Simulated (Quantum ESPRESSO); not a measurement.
# ZrO2 (Cubic zirconia): phonons by linear response, part 3 of 3

How does ZrO2 (Cubic zirconia) vibrate, and is this structure a minimum?

Quantum ESPRESSO 7.5; DFT LDA, scalar-relativistic, plane waves, PseudoDojo norm-conserving pseudopotentials.

So far, lowest frequency on the path (cm⁻¹): step 7 (interpolated phonon bands) -191. Also highest frequency (cm⁻¹): step 7 694. The relaxed cell has a = 5.024 Å (conventional setting).

The database entry behind the starting cell differs from later determinations by our own check (about 0.5 % short), so it need not match the best structure at ambient conditions.

### Step 9. Zone-centre analysis

A rigid shift of the crystal must cost nothing, but grids and finite bases break this; the acoustic sum rule is imposed before the matrix is diagonalised again. With Born charges the intensities follow, and the static dielectric tensor.

File dynmat.in:

```
&INPUT
  fildyn = 'x.dyn1'
  asr    = 'simple'
  fileig = 'dynmat.eig'
  lperm  = .true.
/
```

Run with:

```
dynmat.x -in dynmat.in > dynmat.out
```

The log of the run:

```text
[banner, memory and clock lines left out]
Program DYNMAT v.7.5

     Reading Dynamical Matrix from file x.dyn1
     ...Force constants read
     ...epsilon and Z* read
     A direction for q was not specified:TO-LO splitting will be absent

     Polarizability (A^3 units)
     multiply by 0.386081 for Clausius-Mossotti correction
        12.036806    0.000000    0.000000
         0.000000   12.036806   -0.000000
         0.000000   -0.000000   12.036806

     IR activities are in (D/A)^2/amu units

# mode   [cm-1]    [THz]      IR
    1     -0.00   -0.0000    0.0000
    2      0.00    0.0000    0.0000
    3      0.00    0.0000    0.0000
    4    264.98    7.9440   32.1126
    5    264.98    7.9440   32.1126
    6    264.98    7.9440   32.1126
    7    582.80   17.4719    0.0000
    8    582.80   17.4719    0.0000
    9    582.80   17.4719    0.0000

Electronic dielectric permittivity tensor (relative, adimensional)
         5.770386    0.000000    0.000000
         0.000000    5.770386   -0.000000
         0.000000   -0.000000    5.770386

 ... with zone-center polar mode contributions
        36.532716    0.000000   -0.000000
         0.000000   36.532716    0.000000
        -0.000000    0.000000   36.532716

[end of the log left out, with the tail of the file of modes that dynmat.x writes under the same name]
```

The job ended after 0.57 s (1 thread of AMD EPYC 9R45, shared host).

Numbers from this step:

```
lowest optical zone-centre mode : 265.0 cm⁻¹
mean static dielectric constant : 36.53
```

Unit eigenvectors of the mass-weighted matrix after the sum rule; no LO-TO term. The modes at Γ (shares of kinetic energy by element, %):

```csv
mode,frequency (cm⁻¹),symmetry,Zr %,O %
1,0.0,acoustic,74,26
2,0.0,acoustic,74,26
3,0.0,acoustic,74,26
4,265.0,T1u,26,74
5,265.0,T1u,26,74
6,265.0,T1u,26,74
7,582.8,T2g,0,100
8,582.8,T2g,0,100
9,582.8,T2g,0,100
```

Displacements in mode 5 (265.0 cm⁻¹), the largest set to 1:
```
Zr1  0.03 -0.35  0.16
O2  -0.08  1.00 -0.45
O3  -0.08  1.00 -0.45
```

Displacements in mode 9 (582.8 cm⁻¹), the largest set to 1:
```
Zr1  0.00  0.00  0.00
O2   0.00  0.00  1.00
O3   0.00  0.00 -1.00
```

Degenerate modes summed, no LO-TO term. Infrared lines, with heights relative to the strongest:

```csv
position (cm⁻¹),lines merged,label,"IR intensity, relative"
265,3,T1u,100
583,3,T2g,0.0
```

Static dielectric tensor (ions relaxed, fixed cell):

```
36.53  0.00  0.00
 0.00 36.53  0.00
 0.00  0.00 36.53
```

The rule moves no optical mode by more than 0.1 cm⁻¹.

### Step 10. Sum rules set otherwise (asr no)

Without the rule the raw error of the acoustic modes shows.

File dynmat.in:

```
&INPUT
  fildyn = 'x.dyn1'
  asr    = 'no'
  fileig = 'dynmat.eig'
  lperm  = .true.
/
```

Run with:

```
dynmat.x -in dynmat.in > dynmat.out
```

The log of the run:

```text
[banner, memory and clock lines left out]
Program DYNMAT v.7.5

     Reading Dynamical Matrix from file x.dyn1
     ...Force constants read
     ...epsilon and Z* read
     A direction for q was not specified:TO-LO splitting will be absent

     Polarizability (A^3 units)
     multiply by 0.386081 for Clausius-Mossotti correction
        12.036806    0.000000    0.000000
         0.000000   12.036806   -0.000000
         0.000000   -0.000000   12.036806

     IR activities are in (D/A)^2/amu units

# mode   [cm-1]    [THz]      IR
    1      1.30    0.0391    0.0000
    2      1.30    0.0391    0.0000
    3      1.30    0.0391    0.0000
    4    265.00    7.9444   32.1117
    5    265.00    7.9444   32.1117
    6    265.00    7.9444   32.1117
    7    582.81   17.4722    0.0000
    8    582.81   17.4722    0.0000
    9    582.81   17.4722    0.0000

Electronic dielectric permittivity tensor (relative, adimensional)
         5.770386    0.000000    0.000000
         0.000000    5.770386   -0.000000
         0.000000   -0.000000    5.770386

 ... with zone-center polar mode contributions
        36.529096   -0.000000    0.000000
        -0.000000   36.529096   -0.000000
         0.000000   -0.000000   36.529096

[end of the log left out, with the tail of the file of modes that dynmat.x writes under the same name]
```

It took 0.57 s on 1 thread.

Numbers from this step:

- lowest optical zone-centre mode: 265 cm⁻¹

Zone-centre frequencies as printed; negative means imaginary. Modes:

```csv
mode,frequency (cm⁻¹)
1,1.3
2,1.3
3,1.3
4,265
5,265
6,265
7,582.8
8,582.8
9,582.8
```

Against the first rule no mode moves by more than 1.4 cm⁻¹.

### Step 11. Sum rules set otherwise (asr crystal)

The rule can be imposed in more than one way; the choices should agree where the raw error is small.

File dynmat.in:

```
&INPUT
  fildyn = 'x.dyn1'
  asr    = 'crystal'
  fileig = 'dynmat.eig'
  lperm  = .true.
/
```

Run with:

```
dynmat.x -in dynmat.in > dynmat.out
```

The log of the run:

```text
[banner, memory and clock lines left out]
Program DYNMAT v.7.5

     Reading Dynamical Matrix from file x.dyn1
     ...Force constants read
     ...epsilon and Z* read
     Acoustic Sum Rule: || Z*(ASR) - Z*(orig)|| =    1.983949E-04
     Acoustic Sum Rule: ||dyn(ASR) - dyn(orig)||=    2.064326E-05
     A direction for q was not specified:TO-LO splitting will be absent

     Polarizability (A^3 units)
     multiply by 0.386081 for Clausius-Mossotti correction
        12.036806    0.000000    0.000000
         0.000000   12.036806   -0.000000
         0.000000   -0.000000   12.036806

     IR activities are in (D/A)^2/amu units

# mode   [cm-1]    [THz]      IR
    1     -0.00   -0.0000    0.0000
    2      0.00    0.0000    0.0000
    3      0.00    0.0000    0.0000
    4    264.98    7.9440   32.1126
    5    264.98    7.9440   32.1126
    6    264.98    7.9440   32.1126
    7    582.81   17.4722    0.0000
    8    582.81   17.4722    0.0000
    9    582.81   17.4722    0.0000

Electronic dielectric permittivity tensor (relative, adimensional)
         5.770386    0.000000    0.000000
         0.000000    5.770386   -0.000000
         0.000000   -0.000000    5.770386

 ... with zone-center polar mode contributions
        36.532727   -0.000000    0.000000
        -0.000000   36.532727    0.000000
         0.000000    0.000000   36.532727

[end of the log left out, with the tail of the file of modes that dynmat.x writes under the same name]
```

Elapsed: 0.56 s, on 1 thread.

Numbers from this step:

| Item | Value |
| --- | --- |
| lowest optical zone-centre mode | 265.0 cm⁻¹ |

Zone-centre frequencies as printed; negative means imaginary. Modes:

```csv
mode,frequency (cm⁻¹)
1,0
2,0
3,0
4,265
5,265
6,265
7,582.8
8,582.8
9,582.8
```

Against the first rule no mode moves by more than 0.1 cm⁻¹.

### Step 12. Modes along a direction of q (1 0 0)

A longitudinal polar mode sets up a macroscopic field that stiffens it; the term hangs on the direction from which q goes to zero.

File dynmat.in:

```
&INPUT
  fildyn = 'x.dyn1'
  asr    = 'simple'
  fileig = 'dynmat.eig'
  q(1)   = 1.0
  q(2)   = 0.0
  q(3)   = 0.0
/
```

Run with:

```
dynmat.x -in dynmat.in > dynmat.out
```

The log of the run:

```text
[banner, memory and clock lines left out]
Program DYNMAT v.7.5

     Reading Dynamical Matrix from file x.dyn1
     ...Force constants read
     ...epsilon and Z* read

     Polarizability (A^3 units)
     multiply by 0.386081 for Clausius-Mossotti correction
        12.036806    0.000000    0.000000
         0.000000   12.036806   -0.000000
         0.000000   -0.000000   12.036806

     IR activities are in (D/A)^2/amu units

# mode   [cm-1]    [THz]      IR
    1     -0.00   -0.0000    0.0000
    2     -0.00   -0.0000    0.0000
    3      0.00    0.0000    0.0000
    4    264.98    7.9440   32.1126
    5    264.98    7.9440   32.1126
    6    582.80   17.4719    0.0000
    7    582.80   17.4719    0.0000
    8    582.80   17.4719    0.0000
    9    666.74   19.9885   32.1126

[end of the log left out, with the tail of the file of modes that dynmat.x writes under the same name]
```

Wall time 0.57 s (1 thread).

Numbers from this step:

| Item | Value |
| --- | --- |
| highest mode moved by the LO-TO term | 666.7 cm⁻¹ |

Zone-centre frequencies as printed; negative means imaginary. Modes:

```csv
mode,frequency (cm⁻¹)
1,0
2,0
3,0
4,265
5,265
6,582.8
7,582.8
8,582.8
9,666.7
```

The field moves one mode, from 265 to 667 cm⁻¹; the others stay.

### Step 13. The dispersion under another sum rule (asr no)

The sum rule corrects the force constants themselves, so it can shift branches at any wavevector, low ones most.

File matdyn.in:

```
&INPUT
  asr              = 'no'
  flfrc            = 'x.fc'
  flfrq            = 'x.freq'
  flvec            = 'x.modes'
  q_in_band_form   = .true.
  q_in_cryst_coord = .true.
/
8
  0.0000000   0.0000000   0.0000000   8  ! GAMMA
  0.0000000   0.5000000   0.5000000   8  ! X
 -0.0000000   0.6250000   0.3750000   1  ! U
 -0.3750000   0.3750000  -0.0000000   8  ! K
  0.0000000   0.0000000   0.0000000   8  ! GAMMA
  0.0000000   0.5000000  -0.0000000   8  ! L
 -0.2500000   0.5000000   0.2500000   8  ! W
  0.0000000   0.5000000   0.5000000   1  ! X
```

Run with:

```
matdyn.x -in matdyn.in > matdyn.out
```

The log of the run:

```text
[banner, memory and clock lines left out]
Program MATDYN v.7.5

 mass for atomic type   1 not given; uses mass from file x.fc
 mass for atomic type   2 not given; uses mass from file x.fc
```

Run time: 0.58 s. Hardware: 1 thread.

This step gave:

```yaml
lowest_frequency_on_the_path: -190.5 cm⁻¹
```

At the labelled points the branches move by no more than 1.4 cm⁻¹.

### Step 14. Outcome

| Property | Result |
| --- | --- |
| space group after relaxation | Fm-3m |
| volume per atom | 10.6 Å³ |
| gap on the k-mesh | 3.36 eV |
| highest optical zone-centre mode (no LO-TO term) | 582.8 cm⁻¹ |
| lowest optical zone-centre mode | 265.0 cm⁻¹ |
| highest mode moved by the LO-TO term | 666.7 cm⁻¹ |
| mean high-frequency dielectric constant | 5.77 |
| largest Born charge in size (third of the trace) | 5.74 e |
| mean static dielectric constant | 36.5 |
| q mesh | 4×4×4 |
| lowest mode on the q mesh (acoustic ones at the zone centre apart) | -190.5 cm⁻¹ |
| imaginary modes on the q mesh | yes |

**Reading.** ZrO2 (Cubic zirconia) is unstable: a mode solved on the 4×4×4 mesh is imaginary, 191i cm⁻¹; its spectrum reaches 695 cm⁻¹. At the LDA level the optical modes of ZrO2 (Cubic zirconia) at the zone centre (no LO-TO term) run from 265 to 583 cm⁻¹. Along the directions run, the highest mode that the macroscopic field moves lies at 667 cm⁻¹. Lattice motion raises the mean dielectric constant from 5.770 to 36.53. The Born charge of Zr is 5.742 e against a formal charge of +4: displacements drive charge along the bonds, a mark of mixed ionic and covalent bonding and of large LO-TO splittings. The most unstable solved mode lies at q = (0, -0.5, -0.5), on the zone boundary, so the distortion that it points to doubles the cell. Of the 6 optical modes, 3 are infrared active alone and 3 are Raman active alone; inversion symmetry keeps the two sets apart. These are harmonic frequencies at zero temperature: anharmonic shifts and linewidths and thermal expansion are left out.

[Host names and launcher messages were left out of these logs when they were recorded.]

[Logs are printed without paths, hosts, clocks, repeated set-up lines and the standing remarks that a program may print on its own settings, such as how far it seeks lower states.]

[Hosts, paths, dates, database ids (printed as entryN), source tags and the programs' standing remarks are cut or masked in the printed files.]
